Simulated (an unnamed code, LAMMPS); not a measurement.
# Gap against volume in glassy CaAl2SiO6 (120 atoms)

Density of this cell: 2.93 g/cm³. The cell holds 120 atoms: 24 Al, 12 Ca, 72 O and 12 Si. Cell: a = 11.322 Å, b = 11.474 Å, c = 11.421 Å, α = 91.3°, β = 88.9°, γ = 87.0°. The starting structure: 120 atoms (24 Al, 12 Ca, 72 O, 12 Si) placed at random at 2.9 g/cm³, melted at 4500 K for 20 ps at fixed volume with the Morse and Coulomb pair potential with partial charges (Pedone, Malavasi, Menziani, Cormack and Segre, J. Phys. Chem. B 110, 11780 (2006)). Quenched from 4500 K to 300 K at 20 K/ps and fixed volume, held 20 ps at zero pressure.

Calculated with the unnamed code: Kohn-Sham DFT, PBE, PAW (set soft_2), plane waves; cutoff 420 eV, Γ point, gaussian smearing of 0.025 eV. The relaxed cell was scaled evenly and the atoms were relaxed at each volume. The gap is that between the highest filled and the lowest empty Kohn-Sham level on the run's k-points.

```
volume (Å³/atom)  gap (eV)
          11.107               4.250
          11.600               4.087
          11.971                   ?
          12.341               3.676
          12.711               3.576
          13.081               3.459
```

Task: Fit a straight line in ln V to the rows given and interpolate to the withheld row.

**Working.**

A volume deformation potential makes the spacing linear in u = ln(V/V0), with V0 = 12.341 Å³ the relaxed volume; v is the spacing.

```
u = ln(V/V0)  v (eV)
   -0.105360  4.2498
  -0.0618753  4.0869
           0  3.6758
   0.0295591  3.5757
   0.0582690  3.4595
```

With n = 5: mean u = -0.0158815, mean v = 3.80954, Σ(u − ū)² = 0.017937, Σ(u − ū)(v − v̄) = -0.090856. Slope b = -0.090856 / 0.017937 = -5.0652; intercept a = v̄ − b ū = 3.7291.

At the withheld volume u = -0.03046, and v = a + b u.

Prediction at 11.971: 3.883 eV. The run gave 3.761 eV, so the fit is high by 0.12 eV (3.3 % of the value).

The slope, -5.07 eV, says that the spacing narrows on expansion. Among the rows given, the largest miss of the fit is at 12.341, by 0.053 eV (6.7 % of the range of the table).

Limits: The table spans 16 % in volume, wide for a linear law. Semilocal functionals tend to put gaps under measured ones. Only the Γ point is sampled. Atoms move by up to 1.0 Å in these relaxations, so the structure changes along the series. Defect or tail levels can set the spacing of a disordered cell.

Measured cost of this study's runs, whether or not they are used above (unnamed code, PBE, CaAl2SiO6, 120 atoms, k-mesh 1×1×1, cutoff 420 eV), all on 4 threads of Intel Xeon 6975P-C (Granite Rapids), shared host:

| run | runs | wall time |
| --- | --- | --- |
| SCF and DOS | 1 | 15 s |
| relaxation of atoms | 5 | 95 s to 3.5 min each |

[Logs are printed without paths, hosts, clocks, repeated set-up lines and the standing remarks that a program may print on its own settings, such as how far it seeks lower states.]

[Hosts, paths, dates, database ids (printed as entryN), source tags and the programs' standing remarks are cut or masked in the printed files.]
